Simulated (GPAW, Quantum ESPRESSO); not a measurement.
# Near-edge structure at the B K edge of MgB2 (P6/mmm)

Do two independent programs agree on the B K edge of MgB2 (P6/mmm)? The same cell and functional are run with XSpectra and with GPAW.

Program: Quantum ESPRESSO 7.5. Level of theory: core-hole supercells, plane-wave PAW PBE (first program; GPAW 26.7.0 follows as the second). Results are calculated unless marked as measured.

An experiment to compare with: “Measuring the Hole State Anisotropy in MgB2 by Electron Energy-Loss Spectroscopy” (2002, arxiv:cond-mat/0211295). The boron K-edge near-edge structure of individual grains in polycrystalline MgB2 was measured by electron energy-loss spectroscopy in two crystal orientations. The spectra were separated into polarised components and compared with multiple-scattering and density functional calculations to distinguish the in-plane and out-of-plane boron p hole states. It reports B K-edge features by EELS, polarised components separated from two orientations on single grains in polycrystalline bulk; the values are set beside the results at the end.

This is a report of a sequence of runs, with most program output left out.

### Step 1. Starting point

It takes space group P6/mmm (No. 191, hexagonal). The conventional cell has a = 3.085 Å, b = 3.085 Å, c = 3.523 Å, α = 90.00°, β = 90.00°, γ = 120.00°. Nearest to Mg lie 12 B at 2.51 Å. B has 3 B at 1.78 Å and 6 Mg at 2.51 Å nearest. Farther neighbours are not listed.

### Step 2. The field without a hole (Quantum ESPRESSO)

The ground state comes first: it tells whether the system has a gap, which decides how the excited electron is treated.

scf.in reads:

```
&control
   calculation='scf', prefix='x', pseudo_dir='../pp', outdir='tmp', tprnfor=.true.
/
&system
   ibrav=0, nat=3, ntyp=3, nbnd=12
   ecutwfc=58, ecutrho=430
   occupations='smearing', smearing='mv', degauss=0.015
/
&electrons
   conv_thr=3.0e-08, electron_maxstep=120
   mixing_beta=0.5
/
ATOMIC_SPECIES
Mg 1.0 Mg.pbe-spnl-kjpaw.UPF
B3 1.0 B.pbe-n-kjpaw.UPF
B 1.0 B.pbe-n-kjpaw.UPF
CELL_PARAMETERS angstrom
  3.08500000 0.00000000 0.00000000
  -1.54250000 2.67168837 0.00000000
  0.00000000 0.00000000 3.52300000
ATOMIC_POSITIONS crystal
Mg   0.00000000 0.00000000 0.00000000
B3   0.66666667 0.33333333 0.50000000
B    0.33333333 0.66666667 0.50000000
K_POINTS automatic
10 10 8 0 0 0
```

Mg.pbe-spnl-kjpaw.ld1.in reads:

```
&input
   title='Mg', zed=12., rel=1, iswitch=3, dft='PBE',
   config='[Ne] 3s2.0 3p0 3d-1'
/
&inputp
   file_pseudopw='Mg.pbe-spnl-kjpaw.UPF', author='',
   lpaw=.true.,
   pseudotype=3,
   lloc=2,
   which_augfun='PSQ',
   rmatch_augfun_nc=.true.,
   nlcc=.true.,
   new_core_ps=.true.,
   rcore=0.5,
   tm=.true.,
   lgipaw_reconstruction=.true., use_paw_as_gipaw=.true.
/
5
2S  1  0  2.00  0.00  0.70  1.40  0.0
3S  2  0  2.00  0.00  0.70  1.40  0.0
2P  2  1  6.00  0.00  0.90  1.30  0.0
2P  2  1  0.00 -3.05  0.90  1.30  0.0
3D  3  2  0.00  1.00  1.20  1.20  0.0
```

B.pbe-n-kjpaw.ld1.in reads:

```
&input
   title='B', zed=5., rel=1, iswitch=3, dft='PBE',
   config='[He] 2s2 2p1'
/
&inputp
   file_pseudopw='B.pbe-n-kjpaw.UPF', author='',
   lpaw=.true.,
   pseudotype=3,
   lloc=-1,
   rcloc=1.2,
   which_augfun='PSQ',
   rmatch_augfun_nc=.true.,
   nlcc=.true.,
   new_core_ps=.true.,
   rcore=0.9,
   tm=.true.,
   lgipaw_reconstruction=.true., use_paw_as_gipaw=.true.
/
4
2S  1  0  2.00  0.00  1.00  1.20  0.0
2S  1  0  0.00  3.00  1.00  1.20  0.0
2P  2  1  1.00  0.00  1.00  1.40  0.0
2P  2  1  0.00  1.50  1.00  1.40  0.0
```

Command:

```
OMP_NUM_THREADS=1 mpirun --oversubscribe --bind-to none -np 4 pw.x -nk 4 -in scf.in > scf.out
```

Elapsed: 5.8 s, on 4 MPI ranks of Arm Neoverse V1, shared host; peak memory 0.07 GiB.

Absorbing atoms carry a label of their own (element plus a letter or digit), as the spectrum program needs them as separate species.

The mesh shows no gap, so the system is treated as a metal and the core electron is put at the Fermi level (neutral cell).

### Step 3. Spectrum without a core hole, B atom 2 (Quantum ESPRESSO)

This cheap baseline ignores the attraction of the hole: it shows the absorber's empty states as they are in the ground state.

The absorber has 3 B at 1.78 Å (trigonal planar, site symmetry -6m2).

xspectra.in reads:

```
&input_xspectra
   calculation='xanes_dipole', edge='K'
   prefix='x', outdir='tmp', xiabs=2, xe0=9.0461
   xonly_plot=.false., x_save_file='xanes.sav'
   xniter=3000, xcheck_conv=20, xerror=0.005
   xcoordcrys=.false., xepsilon(1)=1, xepsilon(2)=0, xepsilon(3)=0
/
&plot
   xnepoint=413, xemin=-10, xemax=45, terminator=.true., cut_occ_states=.true.
   xgamma=0.4
/
&pseudos
   filecore='../B.wfc'
/
&cut_occ
   cut_desmooth=0.1, cut_stepl=0.05, cut_stepu=0.05, cut_ierror=1e-5
/
11 11 8 0 0 0
```

Command:

```
OMP_NUM_THREADS=1 mpirun --oversubscribe --bind-to none -np 4 xspectra.x -nk 4 -in xspectra.in > xspectra.out
```

Elapsed: 96 s, on 4 MPI ranks; peak memory 0.11 GiB.

The B K spectrum, B atom 2, no core hole (energy from the energy zero of the input (xe0, at the border of filled and empty states); intensity scaled to a mean of 1 over the first 20 eV; the points at xe0, where the cut of filled states can leave a spike, are interpolated; polarised curves are means over the symmetry-equivalent atoms):

```
E (eV)  isotropic  ε ⊥ c  ε ∥ c
  -2.0       0.03   0.03   0.05
  -1.4       0.05   0.04   0.07
  -0.8       0.08   0.06   0.12
  -0.2       0.22   0.17   0.32
   0.4       0.42   0.28   0.69
   1.0       0.30   0.13   0.65
   1.6       0.29   0.09   0.71
   2.2       0.35   0.09   0.86
   2.8       0.36   0.10   0.88
   3.4       0.40   0.13   0.93
   4.0       0.39   0.17   0.84
   4.6       0.44   0.23   0.85
   5.2       0.54   0.37   0.88
   5.8       0.73   0.62   0.96
   6.4       0.92   0.91   0.95
   7.0       0.99   0.92   1.11
   7.6       0.92   0.84   1.09
   8.2       1.01   0.94   1.16
   8.8       1.05   0.96   1.23
   9.4       0.96   0.83   1.23
  10.0       1.00   0.89   1.23
  10.6       1.20   1.15   1.30
  11.2       1.19   1.05   1.47
  11.8       1.05   0.92   1.31
  12.4       1.23   1.11   1.47
  13.0       1.43   1.39   1.49
  13.6       1.34   1.30   1.43
  14.2       1.19   1.36   0.85
  14.8       1.42   1.78   0.69
  15.4       1.44   1.75   0.82
  16.0       1.63   1.86   1.17
  16.6       2.03   2.53   1.01
  17.2       1.84   2.41   0.71
  17.8       1.88   2.48   0.66
  18.4       1.47   1.87   0.66
  19.0       1.07   1.30   0.59
  19.6       0.75   0.77   0.70
  20.2       0.82   0.77   0.92
  20.8       0.94   0.80   1.22
  21.4       1.01   0.80   1.44
  22.0       1.13   0.85   1.69
  22.6       1.13   0.86   1.68
  23.2       1.02   0.76   1.53
  23.8       0.93   0.73   1.32
  24.4       0.73   0.66   0.88
  25.0       0.60   0.62   0.55
  25.6       0.45   0.49   0.37
  26.2       0.44   0.49   0.35
  26.8       0.44   0.48   0.36
  27.4       0.44   0.46   0.40
  28.0       0.52   0.54   0.49
  28.6       0.63   0.68   0.53
  29.2       0.64   0.74   0.45
  29.8       0.72   0.83   0.49
  30.4       0.90   1.06   0.58
  31.0       0.77   0.89   0.53
  31.6       0.58   0.62   0.49
```

Main maxima below 24 eV (height): 0.4 eV (0.42), 8.6 eV (1.06), 10.8 eV (1.25), 13.2 eV (1.46), 16.7 eV (2.04), 17.8 eV (1.88) and 22.2 eV (1.15). A K edge sees empty p states on the absorber.

### Step 4. Another broadening

The final state's lifetime shortens with energy, so measured features broaden above the edge; the saved Lanczos coefficients are redrawn with a width that grows.

xspectra_plot.in reads:

```
&input_xspectra
   calculation='xanes_dipole', edge='K'
   prefix='x', outdir='tmp', xiabs=2, xe0=9.0461
   xonly_plot=.true., x_save_file='xanes.sav'
   xniter=3000, xcheck_conv=20, xerror=0.005
   xcoordcrys=.false., xepsilon(1)=1, xepsilon(2)=0, xepsilon(3)=0
/
&plot
   xnepoint=413, xemin=-10, xemax=45, terminator=.true., cut_occ_states=.true.
   gamma_mode='variable', gamma_energy(1)=4, gamma_energy(2)=25, gamma_value(1)=0.3, gamma_value(2)=2.5
/
&pseudos
   filecore='../B.wfc'
/
&cut_occ
   cut_desmooth=0.1, cut_stepl=0.05, cut_stepu=0.05, cut_ierror=1e-5
/
11 11 8 0 0 0
```

Command:

```
OMP_NUM_THREADS=1 xspectra.x -in xspectra_plot.in > xspectra_plot.out
```

Wall time 18 s (1 MPI rank); peak memory 0.1 GiB.

With a Lorentzian half width 0.3 eV up to 4 eV, rising linearly to 2.5 eV at 25 eV, the maxima are 0.4 eV (0.51), 2.0 eV (0.41), 3.2 eV (0.44) and 16.7 eV (1.56).

### Step 5. Supercell without a hole, the energy reference (Quantum ESPRESSO)

The photon energy needs a difference of total energies, so the cell and mesh of the coming hole run are first run without a hole.

scf.in reads:

```
&control
   calculation='scf', prefix='x', pseudo_dir='../pp', outdir='tmp', tprnfor=.true.
/
&system
   ibrav=0, nat=27, ntyp=2, nbnd=89
   ecutwfc=58, ecutrho=430
   occupations='smearing', smearing='mv', degauss=0.015
/
&electrons
   conv_thr=2.7e-07, electron_maxstep=120
   mixing_beta=0.5
/
ATOMIC_SPECIES
Mg 1.0 Mg.pbe-spnl-kjpaw.UPF
B 1.0 B.pbe-n-kjpaw.UPF
CELL_PARAMETERS angstrom
  -4.62750000 2.67168837 -3.52300000
  -4.62750000 -2.67168837 3.52300000
  0.00000000 5.34337674 3.52300000
ATOMIC_POSITIONS crystal
Mg   0.00000000 0.00000000 0.00000000
Mg   0.33333333 0.33333333 0.00000000
Mg   0.33333333 0.00000000 0.33333333
Mg   0.66666667 0.66666667 0.00000000
Mg   0.00000000 0.66666667 0.33333333
Mg   0.66666667 0.33333333 0.33333333
Mg   0.00000000 0.33333333 0.66666667
Mg   0.66666667 0.00000000 0.66666667
[... 15 atom lines left out ...]
B    0.61111111 0.38888889 0.72222222
B    0.94444444 0.38888889 0.05555556
B    0.61111111 0.05555556 0.05555556
B    0.27777778 0.72222222 0.05555556
K_POINTS automatic
4 4 4 0 0 0
```

Command:

```
OMP_NUM_THREADS=1 mpirun --oversubscribe --bind-to none -np 4 pw.x -nk 4 -in scf.in > scf.out
```

The job ended after 2.1 min (4 MPI ranks; peak memory 0.42 GiB).

Reference energy: -61236.773 eV with the cores included.

### Step 6. The atom with a core hole (Quantum ESPRESSO)

The final state has one core electron fewer, so a PAW data set is made for an atom with that hole.

B.pbe-n-kjpaw-1sch.ld1.in reads:

```
&input
   title='B', zed=5., rel=1, iswitch=3, dft='PBE',
   config='1s1 2s2 2p1'
/
&inputp
   file_pseudopw='B.pbe-n-kjpaw-1sch.UPF', author='',
   lpaw=.true.,
   pseudotype=3,
   lloc=-1,
   rcloc=1.2,
   which_augfun='PSQ',
   rmatch_augfun_nc=.true.,
   nlcc=.true.,
   new_core_ps=.true.,
   rcore=0.9,
   tm=.true.,
   zval=4,
   lgipaw_reconstruction=.true., use_paw_as_gipaw=.true.
/
4
2S  1  0  2.00  0.00  1.00  1.20  0.0
2S  1  0  0.00  3.00  1.00  1.20  0.0
2P  2  1  1.00  0.00  1.00  1.40  0.0
2P  2  1  0.00  1.50  1.00  1.40  0.0
```

Command:

```
ld1.x < B.pbe-n-kjpaw-1sch.ld1.in > B.pbe-n-kjpaw-1sch.ld1.out
```

Run time: 0.65 s. Hardware: 1 MPI rank; peak memory 0.12 GiB.

### Step 7. Supercell with XCH, B atom 2 (Quantum ESPRESSO)

The holes are 6.4 Å apart. The excited electron is kept in the cell, where it fills the lowest empty states and screens the hole.

Edit scf.in of step 5 so:

```diff
@@ -4,3 +4,3 @@
 &system
-   ibrav=0, nat=27, ntyp=2, nbnd=89
+   ibrav=0, nat=27, ntyp=3, nbnd=90
    ecutwfc=58, ecutrho=430
@@ -14,2 +14,3 @@
 Mg 1.0 Mg.pbe-spnl-kjpaw.UPF
+B0 1.0 B.pbe-n-kjpaw-1sch.UPF
 B 1.0 B.pbe-n-kjpaw.UPF
@@ -29,3 +30,3 @@
 Mg   0.33333333 0.66666667 0.66666667
-B    0.72222222 0.94444444 0.27777778
+B0   0.72222222 0.94444444 0.27777778
 B    0.05555556 0.27777778 0.27777778
```

Command:

```
OMP_NUM_THREADS=1 mpirun --oversubscribe --bind-to none -np 4 pw.x -nk 4 -in scf.in > scf.out
```

Elapsed: 2.3 min, on 4 MPI ranks; peak memory 0.43 GiB.

Energy with the hole: -61044.743 eV, cores included.

### Step 8. Spectrum with XCH, B atom 2 (Quantum ESPRESSO)

The Lanczos recursion gives the spectrum without computing empty bands; each polarisation needs a run of its own on the full k mesh. xe0 is set between filled and empty states, and states below it are cut, here at the Fermi level, which holds the excited electron. The file of filecore holds the core orbital, taken from the hole-free data set.

Edit xspectra.in of step 3 so:

```diff
@@ -2,3 +2,3 @@
    calculation='xanes_dipole', edge='K'
-   prefix='x', outdir='tmp', xiabs=2, xe0=9.0461
+   prefix='x', outdir='tmp', xiabs=2, xe0=8.9825
    xonly_plot=.false., x_save_file='xanes.sav'
@@ -17,2 +17,2 @@
 /
-11 11 8 0 0 0
+5 5 5 0 0 0
```

xspectra_1.in, as its differences from xspectra.in of step 8:

```diff
@@ -5,3 +5,3 @@
    xniter=3000, xcheck_conv=20, xerror=0.005
-   xcoordcrys=.false., xepsilon(1)=1, xepsilon(2)=0, xepsilon(3)=0
+   xcoordcrys=.false., xepsilon(1)=0, xepsilon(2)=0, xepsilon(3)=1
 /
```

Command:

```
OMP_NUM_THREADS=1 mpirun --oversubscribe --bind-to none -np 4 xspectra.x -nk 4 -in xspectra.in > xspectra.out
```

Elapsed: 20 min, on 4 MPI ranks; peak memory 0.23 GiB; 79 min of CPU time.

The B K spectrum, B atom 2, excited-electron core hole (neutral cell) (energy from the energy zero of the input (xe0, at the border of filled and empty states); intensity scaled to a mean of 1 over the first 20 eV; the points at xe0, where the cut of filled states can leave a spike, are interpolated; polarised curves are means over the symmetry-equivalent atoms):

```
E (eV)  isotropic  ε ⊥ c  ε ∥ c
  -2.0       0.04   0.03   0.06
  -1.4       0.05   0.04   0.09
  -0.8       0.09   0.05   0.16
  -0.2       0.22   0.12   0.40
   0.4       0.37   0.20   0.70
   1.0       0.35   0.11   0.83
   1.6       0.44   0.10   1.12
   2.2       0.42   0.12   1.02
   2.8       0.51   0.16   1.21
   3.4       0.54   0.24   1.15
   4.0       0.61   0.37   1.10
   4.6       0.75   0.57   1.11
   5.2       1.05   1.04   1.07
   5.8       1.43   1.55   1.19
   6.4       1.51   1.66   1.19
   7.0       1.48   1.58   1.29
   7.6       1.45   1.48   1.41
   8.2       1.27   1.29   1.21
   8.8       1.29   1.34   1.19
   9.4       1.30   1.36   1.18
  10.0       1.27   1.35   1.10
  10.6       1.33   1.42   1.16
  11.2       1.29   1.37   1.14
  11.8       1.33   1.41   1.16
  12.4       1.38   1.51   1.12
  13.0       1.47   1.79   0.85
  13.6       1.35   1.71   0.62
  14.2       1.24   1.63   0.47
  14.8       1.18   1.52   0.51
  15.4       1.24   1.45   0.81
  16.0       1.27   1.44   0.92
  16.6       1.02   1.22   0.62
  17.2       0.86   1.04   0.50
  17.8       0.73   0.85   0.48
  18.4       0.58   0.58   0.57
  19.0       0.48   0.44   0.55
  19.6       0.46   0.31   0.76
  20.2       0.60   0.39   1.03
  20.8       0.68   0.42   1.18
  21.4       0.69   0.44   1.20
  22.0       0.71   0.51   1.10
  22.6       0.67   0.55   0.91
  23.2       0.51   0.43   0.69
  23.8       0.46   0.41   0.56
  24.4       0.42   0.42   0.41
  25.0       0.35   0.39   0.26
  25.6       0.30   0.34   0.21
  26.2       0.31   0.35   0.24
  26.8       0.32   0.36   0.24
  27.4       0.35   0.39   0.28
  28.0       0.42   0.46   0.33
  28.6       0.51   0.56   0.40
  29.2       0.56   0.61   0.47
  29.8       0.65   0.77   0.43
  30.4       0.60   0.71   0.39
  31.0       0.43   0.45   0.39
  31.6       0.42   0.41   0.44
```

Main maxima below 24 eV (height): 6.2 eV (1.53), 7.2 eV (1.50), 9.1 eV (1.33), 10.4 eV (1.36), 13.1 eV (1.49) and 15.8 eV (1.30). 

The total-energy difference is 192.03 eV. One term is added: -5.59 eV, since the hole is spin-paired here and a spin-polarised one costs that much less in the free atom (computed apart). The photon energy is then 186.44 eV. The functional leaves an error of a few eV in such absolute values.

### Step 9. Another broadening

Edit xspectra_plot.in of step 4 so:

```diff
@@ -2,3 +2,3 @@
    calculation='xanes_dipole', edge='K'
-   prefix='x', outdir='tmp', xiabs=2, xe0=9.0461
+   prefix='x', outdir='tmp', xiabs=2, xe0=8.9825
    xonly_plot=.true., x_save_file='xanes.sav'
@@ -17,2 +17,2 @@
 /
-11 11 8 0 0 0
+5 5 5 0 0 0
```

Command:

```
OMP_NUM_THREADS=1 xspectra.x -in xspectra_plot.in > xspectra_plot.out
```

Wall time 6.5 s (1 MPI rank); peak memory 0.05 GiB.

With a Lorentzian half width 0.3 eV up to 4 eV, rising linearly to 2.5 eV at 25 eV, the maxima are 0.3 eV (0.40), 1.6 eV (0.48) and 6.2 eV (1.50).

### Step 10. Ground state of the crystal (GPAW)

The second program starts from its own ground state, on the same cell and functional.

scf.py reads:

```python
import numpy as np
from ase import Atoms
from ase.parallel import parprint, paropen
from gpaw import GPAW, PW, FermiDirac, Mixer, MixerDif, setup_paths
from gpaw.test import gen
setup_paths.insert(0, '.')
gen('B', name='nch1s', xcname='PBE', corehole=(1, 0, 0), write_xml=True)
from gpaw.mpi import world
world.barrier()

atoms = Atoms('MgB2',
    cell=[[3.085, 0, 0],
     [-1.5425, 2.67168837, 0],
     [0, 0, 3.523]],
    scaled_positions=[[0, 0, 0],
     [0.66666667, 0.33333333, 0.5],
     [0.33333333, 0.66666667, 0.5]],
    pbc=True)
atoms.calc = calc = GPAW(legacy_gpaw=True, mode=PW(500, force_complex_dtype=True), xc='PBE', setups={1: 'nch1s'},
    kpts={'size': (9, 9, 7), 'gamma': True}, occupations=FermiDirac(0.05),
    charge=0, mixer=Mixer(0.1, 5, 50), maxiter=150,
    convergence={'density': 0.0001, 'eigenstates': 1e-6}, txt='scf.txt')
energy = atoms.get_potential_energy() + calc.get_reference_energy()
ef = calc.get_fermi_level()
out = dict(energy=energy, fermi=ef, forces=atoms.get_forces().tolist())
parprint(f'all-electron energy {energy:.4f} eV, Fermi level {ef:.4f} eV')
ev = np.array([[calc.get_eigenvalues(k, s) for k in range(len(calc.get_ibz_k_points()))] for s in range(calc.get_number_of_spins())])
out['homo'], out['lumo'], out['counts'] = ev[ev < ef].max(), ev[ev > ef].min(), sorted(set((ev < ef).sum((0, 2)).tolist()))
out['filled'] = (ev[:, 0] < ef).sum(1).tolist()
import json
with paropen('out.json', 'w') as f:
    json.dump(out, f)
```

Command:

```
OMP_NUM_THREADS=1 mpirun -n 4 gpaw python scf.py
```

The mesh shows no gap, so the system is treated as a metal and the core electron is put at the Fermi level (neutral cell).

[end of part 1 of 3]

[Logs are printed without paths, hosts, clocks, repeated set-up lines and the standing remarks that a program may print on its own settings, such as how far it seeks lower states.]

[Hosts, paths, dates, database ids (printed as entryN), source tags and the programs' standing remarks are cut or masked in the printed files.]

[Lists of maxima count a maximum above −3 eV only where it reaches 4 % of the highest in the window and stands out from its surroundings by 2 % of it (1.5 % where it reaches 55 %); shoulders and weaker maxima are passed over, and of the rest the first, up to two pre-edge ones and the few strongest are named.]
